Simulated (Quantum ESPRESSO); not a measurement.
**SnO2 (Cassiterite): the gap against the share of exact exchange**

Aim: the gap of SnO2 (Cassiterite) for a series of mixing parameters, and the slope.

Method: DFT PBE, scalar-relativistic, plane waves, PseudoDojo norm-conserving pseudopotentials, table sr-pbe-0.4.1-standard, in the first sound run; inputs show where later runs differ, in Quantum ESPRESSO 7.5.

### 1. The starting structure

It takes space group P4_2/mnm (No. 136, tetragonal). The conventional cell has a = 4.738 Å, b = 4.738 Å, c = 3.187 Å, α = 90.00°, β = 90.00°, γ = 90.00°. Sn has 6 O at 2.05 to 2.06 Å nearest. Nearest to O lie 3 Sn at 2.05 to 2.06 Å. Farther neighbours and most contacts between anions are not listed.

### 2. Ground state

The semilocal ground state, on a finer mesh, as the point of departure.

The input, scf.in:

```
 &control
    calculation='scf',
    prefix='x',
    outdir='./tmp',
    pseudo_dir='./pseudo',
    tprnfor=.true.,
    tstress=.true.,
 /
 &system
    ibrav=0,
    nat=6,
    ntyp=2,
    ecutwfc=84.0,
    occupations='fixed',
    nbnd=28,
 /
 &electrons
    conv_thr=1.0d-12,
    mixing_beta=0.7,
    electron_maxstep=100,
 /
ATOMIC_SPECIES
 Sn    118.7100  Sn.upf
 O      15.9990  O.upf
CELL_PARAMETERS angstrom
     4.738000000    0.000000000    0.000000000
     0.000000000    4.738000000    0.000000000
     0.000000000    0.000000000    3.186500000
ATOMIC_POSITIONS crystal
 Sn     0.000000000   0.000000000   0.000000000
 Sn     0.500000000   0.500000000   0.500000000
 O      0.307100000   0.307100000   0.000000000
 O      0.192900000   0.807100000   0.500000000
 O      0.692900000   0.692900000   0.000000000
 O      0.807100000   0.192900000   0.500000000
K_POINTS automatic
 6 6 8 0 0 0
```

On the command line:

```sh
$ OMP_NUM_THREADS=1 mpirun -n 4 pw.x -nk 4 -in scf.in > scf.out
```

What it wrote:

```text
Program PWSCF v.7.5

     This program is part of the open-source Quantum ESPRESSO suite
     for quantum simulation of materials; please cite
         "P. Giannozzi et al., J. Phys.:Condens. Matter 21 395502 (2009);
         "P. Giannozzi et al., J. Phys.:Condens. Matter 29 465901 (2017);
         "P. Giannozzi et al., J. Chem. Phys. 152 154105 (2020);
     in publications or presentations arising from this work. More details at

     Message from routine setup:
     using ibrav=0 with symmetry is DISCOURAGED, use correct ibrav instead

     G-vector sticks info
     --------------------
     sticks:   dense  smooth     PW     G-vecs:    dense   smooth      PW
     Sum        2145    2145    621                50163    50163    7855

     Using Slab Decomposition

     bravais-lattice index     =            0
     lattice parameter (alat)  =       8.9535  a.u.
     unit-cell volume          =     482.7259 (a.u.)^3
     number of atoms/cell      =            6
     number of atomic types    =            2
     number of electrons       =        52.00
     number of Kohn-Sham states=           28
     kinetic-energy cutoff     =      84.0000  Ry
     charge density cutoff     =     336.0000  Ry
     scf convergence threshold =      1.0E-12
     mixing beta               =       0.7000
     number of iterations used =            8  plain     mixing
     Exchange-correlation= PBE
                           (   1   4   3   4   0   0   0)

     celldm(1)=   8.953522  celldm(2)=   0.000000  celldm(3)=   0.000000
     celldm(4)=   0.000000  celldm(5)=   0.000000  celldm(6)=   0.000000

     crystal axes: (cart. coord. in units of alat)
               a(1) = (   1.000000   0.000000   0.000000 )
               a(2) = (   0.000000   1.000000   0.000000 )
               a(3) = (   0.000000   0.000000   0.672541 )

     reciprocal axes: (cart. coord. in units 2 pi/alat)
               b(1) = (  1.000000  0.000000  0.000000 )
               b(2) = (  0.000000  1.000000  0.000000 )
               b(3) = (  0.000000  0.000000  1.486898 )

     PseudoPot. # 1 for Sn read from file:
     ./pseudo/Sn.upf
     Pseudo is Norm-conserving + core correction, Zval = 14.0
     Using radial grid of 1628 points,  6 beta functions with:
                l(1) =   0
                l(2) =   0
                l(3) =   1
                l(4) =   1
                l(5) =   2
                l(6) =   2

     PseudoPot. # 2 for O  read from file:
     ./pseudo/O.upf
     Pseudo is Norm-conserving + core correction, Zval =  6.0
     Using radial grid of  936 points,  5 beta functions with:
                l(1) =   0
                l(2) =   0
                l(3) =   1
                l(4) =   1
                l(5) =   2

     atomic species   valence    mass     pseudopotential
     Sn               14.00   118.71000     Sn( 1.00)
     O                 6.00    15.99900     O ( 1.00)

     16 Sym. Ops., with inversion, found ( 8 have fractional translation)

   Cartesian axes

     site n.     atom                  positions (alat units)
         1        Sn     tau(   1) = (   0.0000000   0.0000000   0.0000000  )
         2        Sn     tau(   2) = (   0.5000000   0.5000000   0.3362706  )
         3        O      tau(   3) = (   0.3071000   0.3071000   0.0000000  )
         4        O      tau(   4) = (   0.1929000   0.8071000   0.3362706  )
         5        O      tau(   5) = (   0.6929000   0.6929000   0.0000000  )
         6        O      tau(   6) = (   0.8071000   0.1929000   0.3362706  )

     number of k points=    50
                       cart. coord. in units 2pi/alat
        k(    1) = (   0.0000000   0.0000000   0.0000000), wk =   0.0069444
        k(    2) = (   0.0000000   0.0000000   0.1858622), wk =   0.0138889
        k(    3) = (   0.0000000   0.0000000   0.3717245), wk =   0.0138889
        k(    4) = (   0.0000000   0.0000000   0.5575867), wk =   0.0138889
        k(    5) = (   0.0000000   0.0000000  -0.7434489), wk =   0.0069444
        k(    6) = (   0.0000000   0.1666667   0.0000000), wk =   0.0277778
        k(    7) = (   0.0000000   0.1666667   0.1858622), wk =   0.0555556
        k(    8) = (   0.0000000   0.1666667   0.3717245), wk =   0.0555556
        k(    9) = (   0.0000000   0.1666667   0.5575867), wk =   0.0555556
        k(   10) = (   0.0000000   0.1666667  -0.7434489), wk =   0.0277778
        k(   11) = (   0.0000000   0.3333333   0.0000000), wk =   0.0277778
        k(   12) = (   0.0000000   0.3333333   0.1858622), wk =   0.0555556
        k(   13) = (   0.0000000   0.3333333   0.3717245), wk =   0.0555556
        k(   14) = (   0.0000000   0.3333333   0.5575867), wk =   0.0555556
        k(   15) = (   0.0000000   0.3333333  -0.7434489), wk =   0.0277778
        k(   16) = (   0.0000000  -0.5000000   0.0000000), wk =   0.0138889
[...]
k(   43) = (   0.3333333  -0.5000000   0.3717245), wk =   0.0555556
        k(   44) = (   0.3333333  -0.5000000   0.5575867), wk =   0.0555556
        k(   45) = (   0.3333333  -0.5000000  -0.7434489), wk =   0.0277778
        k(   46) = (  -0.5000000  -0.5000000   0.0000000), wk =   0.0069444
        k(   47) = (  -0.5000000  -0.5000000   0.1858622), wk =   0.0138889
        k(   48) = (  -0.5000000  -0.5000000   0.3717245), wk =   0.0138889
        k(   49) = (  -0.5000000  -0.5000000   0.5575867), wk =   0.0138889
        k(   50) = (  -0.5000000  -0.5000000  -0.7434489), wk =   0.0069444

     Dense  grid:    50163 G-vectors     FFT dimensions: (  54,  54,  36)

     Initial potential from superposition of free atoms

     starting charge      51.9969, renormalised to      52.0000
     Starting wfcs are   34 randomized atomic wfcs

     per-process dynamical memory:    72.7 Mb

     Self-consistent Calculation

     iteration #  1     ecut=    84.00 Ry     beta= 0.70
     Davidson diagonalization with overlap
     ethr =  1.00E-02,  avg # of iterations =  2.0

     total energy              =    -446.83960185 Ry
     estimated scf accuracy    <       1.62316415 Ry

     iteration #  2     ecut=    84.00 Ry     beta= 0.70
     Davidson diagonalization with overlap
     ethr =  3.12E-03,  avg # of iterations =  2.2

     total energy              =    -447.34523224 Ry
     estimated scf accuracy    <       1.33900410 Ry

     iteration #  3     ecut=    84.00 Ry     beta= 0.70
     Davidson diagonalization with overlap
     ethr =  2.58E-03,  avg # of iterations =  2.0

     total energy              =    -447.57178987 Ry
     estimated scf accuracy    <       0.01000986 Ry

     iteration #  4     ecut=    84.00 Ry     beta= 0.70
[...]
5.8765   5.8765   6.7477   6.7963   7.7130   7.9664   7.9664   9.0679
     9.0679   9.6587  12.0112  16.2312

          k = 0.0000 0.0000 0.3717 (  6286 PWs)   bands (ev):

   -11.0957 -10.7702 -10.7702 -10.3760 -10.2381 -10.2376 -10.1608 -10.1479
   -10.1479 -10.0994  -8.7546  -6.4712  -6.4712  -5.9843   1.6725   5.1373
     5.5257   6.2173   6.2173   6.9506   6.9506   7.0979   7.2512   8.9601
     8.9601   9.2966  13.6151  16.7036

          k = 0.0000 0.0000 0.5576 (  6282 PWs)   bands (ev):

   -11.0209 -11.0209 -10.8429 -10.4378 -10.1844 -10.1844 -10.1472 -10.1397
   -10.1222 -10.1066  -8.1933  -6.6160  -5.9611  -5.9611   1.9032   3.6597
     5.6143   5.8596   5.8596   6.6188   6.9112   6.9112   7.5681   8.7147
     8.7147   8.7619  15.0021  16.6156

          k = 0.0000 0.0000-0.7434 (  6274 PWs)   bands (ev):

   -11.1138 -11.1138 -10.6095 -10.6095 -10.1992 -10.1992 -10.1203 -10.1203
   -10.0889 -10.0889  -7.4161  -7.4161  -5.7528  -5.7528   2.5490   2.5490
     5.5284   5.5284   6.0136   6.0136   7.1789   7.1789   8.1511   8.1511
     8.5350   8.5350  15.9875  15.9875

          k = 0.0000 0.1667 0.0000 (  6280 PWs)   bands (ev):

   -11.3290 -10.6750 -10.3384 -10.3157 -10.3156 -10.2542 -10.1769 -10.1013
[...]
9.0561   9.6495  11.7404  15.6862

          k = 0.0000 0.1667 0.1859 (  6273 PWs)   bands (ev):

[...]
9.0611   9.5768  12.4441  16.0490

          k = 0.0000 0.1667 0.3717 (  6262 PWs)   bands (ev):

[...]
8.9442   9.2971  13.8263  16.5934

          k = 0.0000 0.1667 0.5576 (  6259 PWs)   bands (ev):

[...]
8.7950   8.8238  15.1102  16.5860

          k = 0.0000 0.1667-0.7434 (  6268 PWs)   bands (ev):

[...]
8.5680   8.5680  16.0329  16.0329

          k = 0.0000 0.3333 0.0000 (  6256 PWs)   bands (ev):

[...]
9.0963   9.3523  12.9842  15.1455

          k = 0.0000 0.3333 0.1859 (  6257 PWs)   bands (ev):

[...]
9.0513   9.3345  13.4467  15.5032

          k = 0.0000 0.3333 0.3717 (  6275 PWs)   bands (ev):

[...]
8.8729   9.2163  14.4552  16.1530

          k = 0.0000 0.3333 0.5576 (  6287 PWs)   bands (ev):

[...]
8.8537   9.0350  15.4547  16.4282

          k = 0.0000 0.3333-0.7434 (  6286 PWs)   bands (ev):

[...]
8.8372   8.8372  16.1535  16.1535

          k = 0.0000-0.5000 0.0000 (  6250 PWs)   bands (ev):

[...]
9.1654   9.1654  14.2092  14.2092

          k = 0.0000-0.5000 0.1859 (  6266 PWs)   bands (ev):

[...]
k = 0.0000-0.5000 0.3717 (  6264 PWs)   bands (ev):

[...]
k = 0.0000-0.5000 0.5576 (  6280 PWs)   bands (ev):

[...]
k = 0.0000-0.5000-0.7434 (  6268 PWs)   bands (ev):

[...]
k = 0.1667 0.1667 0.0000 (  6277 PWs)   bands (ev):

[...]
k = 0.1667 0.1667 0.1859 (  6265 PWs)   bands (ev):

[...]
k = 0.1667 0.1667 0.3717 (  6262 PWs)   bands (ev):

[...]
k = 0.1667 0.1667 0.5576 (  6286 PWs)   bands (ev):

[...]
k = 0.1667 0.1667-0.7434 (  6280 PWs)   bands (ev):

[...]
k = 0.1667 0.3333 0.0000 (  6258 PWs)   bands (ev):

[...]
k = 0.1667 0.3333 0.1859 (  6271 PWs)   bands (ev):

[...]
k = 0.1667 0.3333 0.3717 (  6275 PWs)   bands (ev):

[...]
k = 0.1667 0.3333 0.5576 (  6277 PWs)   bands (ev):

[...]
k = 0.1667 0.3333-0.7434 (  6286 PWs)   bands (ev):

[...]
k = 0.1667-0.5000 0.0000 (  6292 PWs)   bands (ev):

[...]
k = 0.1667-0.5000 0.1859 (  6280 PWs)   bands (ev):

[...]
k = 0.1667-0.5000 0.3717 (  6272 PWs)   bands (ev):

[...]
k = 0.1667-0.5000 0.5576 (  6268 PWs)   bands (ev):

[...]
k = 0.1667-0.5000-0.7434 (  6272 PWs)   bands (ev):

[...]
k = 0.3333 0.3333 0.0000 (  6288 PWs)   bands (ev):

[...]
k = 0.3333 0.3333 0.1859 (  6289 PWs)   bands (ev):

[...]
k = 0.3333 0.3333 0.3717 (  6279 PWs)   bands (ev):

[...]
k = 0.3333 0.3333 0.5576 (  6290 PWs)   bands (ev):

[...]
k = 0.3333 0.3333-0.7434 (  6294 PWs)   bands (ev):

[...]
k = 0.3333-0.5000 0.0000 (  6302 PWs)   bands (ev):

[...]
k = 0.3333-0.5000 0.1859 (  6290 PWs)   bands (ev):

[...]
k = 0.3333-0.5000 0.3717 (  6272 PWs)   bands (ev):

[...]
9.0632   9.0632  15.0199  15.0199

          k = 0.3333-0.5000 0.5576 (  6274 PWs)   bands (ev):

[...]
8.9696   8.9696  15.0383  15.0383

          k = 0.3333-0.5000-0.7434 (  6288 PWs)   bands (ev):

[...]
8.8951   8.8951  14.9762  14.9762

          k =-0.5000-0.5000 0.0000 (  6268 PWs)   bands (ev):

[...]
8.8891   8.8891  14.5931  14.5931

          k =-0.5000-0.5000 0.1859 (  6320 PWs)   bands (ev):

[...]
8.9004   8.9004  14.7617  14.7617

          k =-0.5000-0.5000 0.3717 (  6280 PWs)   bands (ev):

[...]
-10.1230 -10.1230  -7.2772  -7.2772  -6.5735  -6.5735   2.9131   2.9131
     5.9466   5.9466   6.5689   6.5689   7.1291   7.1291   8.9280   8.9280
     8.9306   8.9306  14.9343  14.9343

          k =-0.5000-0.5000 0.5576 (  6280 PWs)   bands (ev):

   -11.0339 -11.0339 -10.6885 -10.6885 -10.1869 -10.1869 -10.1322 -10.1322
   -10.1165 -10.1165  -7.2477  -7.2477  -6.0492  -6.0492   2.0996   2.0996
     5.1057   5.1057   7.0005   7.0005   7.2881   7.2881   8.8983   8.8983
     8.9560   8.9560  14.8132  14.8132

          k =-0.5000-0.5000-0.7434 (  6312 PWs)   bands (ev):

   -11.1275 -11.1275 -10.6262 -10.6262 -10.2018 -10.2018 -10.1139 -10.1139
   -10.0832 -10.0832  -7.2338  -7.2338  -5.8342  -5.8342   1.7819   1.7819
     4.7609   4.7609   7.2471   7.2471   7.3446   7.3446   8.8265   8.8265
     8.9677   8.9677  14.7001  14.7001

     highest occupied, lowest unoccupied level (ev):     9.7861   11.0522

!    total energy              =    -447.57861899 Ry
     estimated scf accuracy    <          3.4E-13 Ry

     The total energy is the sum of the following terms:
     one-electron contribution =    -116.67706032 Ry
     hartree contribution      =      98.88104815 Ry
     xc contribution           =    -122.34867153 Ry
     ewald contribution        =    -307.43393528 Ry

     convergence has been achieved in  15 iterations

     Forces acting on atoms (cartesian axes, Ry/au):

     atom    1 type  1   force =     0.00000000    0.00000000    0.00000000
     atom    2 type  1   force =     0.00000000    0.00000000   -0.00000000
     atom    3 type  2   force =    -0.00777823   -0.00777823    0.00000000
     atom    4 type  2   force =     0.00777823   -0.00777823    0.00000000
     atom    5 type  2   force =     0.00777823    0.00777823    0.00000000
     atom    6 type  2   force =    -0.00777823    0.00777823    0.00000000

     Total force =     0.022000     Total SCF correction =     0.000000

     Computing stress (Cartesian axis) and pressure

          total   stress  (Ry/bohr**3)                   (kbar)     P=      123.67
   0.00075817   0.00000000   0.00000000          111.53        0.00        0.00
   0.00000000   0.00075817   0.00000000            0.00      111.53        0.00
   0.00000000   0.00000000   0.00100572            0.00        0.00      147.95

     Writing all to output data dir ./tmp/x.save/ :
     XML data file, charge density, pseudopotentials, collected wavefunctions

   JOB DONE.
```

It took 28 s on 4 MPI ranks of Intel Xeon 6975P-C (Granite Rapids), shared host; peak memory 0.13 GiB; 1.8 min of CPU time.

Numbers from this step:

```yaml
free_energy: -6089.6173 eV
energy_per_atom: -1014.9362 eV
volume_per_atom: 11.92 Å³
pressure: 12.37 GPa
gap_on_the_ground_state_mesh: 1.266 eV
```

Force by atom:

```csv
atom,x (eV/Å),y (eV/Å),z (eV/Å),size
Sn1,0.000,0.000,0.000,0.000
Sn2,0.000,0.000,0.000,0.000
O3,-0.200,-0.200,0.000,0.283
O4,0.200,-0.200,0.000,0.283
O5,0.200,0.200,0.000,0.283
O6,-0.200,0.200,0.000,0.283
```

At this level the gap is 1.27 eV on the k-mesh of the self-consistent run, which can miss the band edges.

[end of part 1 of 3]

[Launcher and loader lines and one remark on files are left out of these logs.]

[Logs are printed without paths, hosts, clocks, repeated set-up lines and the standing remarks that a program may print on its own settings, such as how far it seeks lower states.]

[Hosts, paths, dates, database ids (printed as entryN), source tags and the programs' standing remarks are cut or masked in the printed files.]
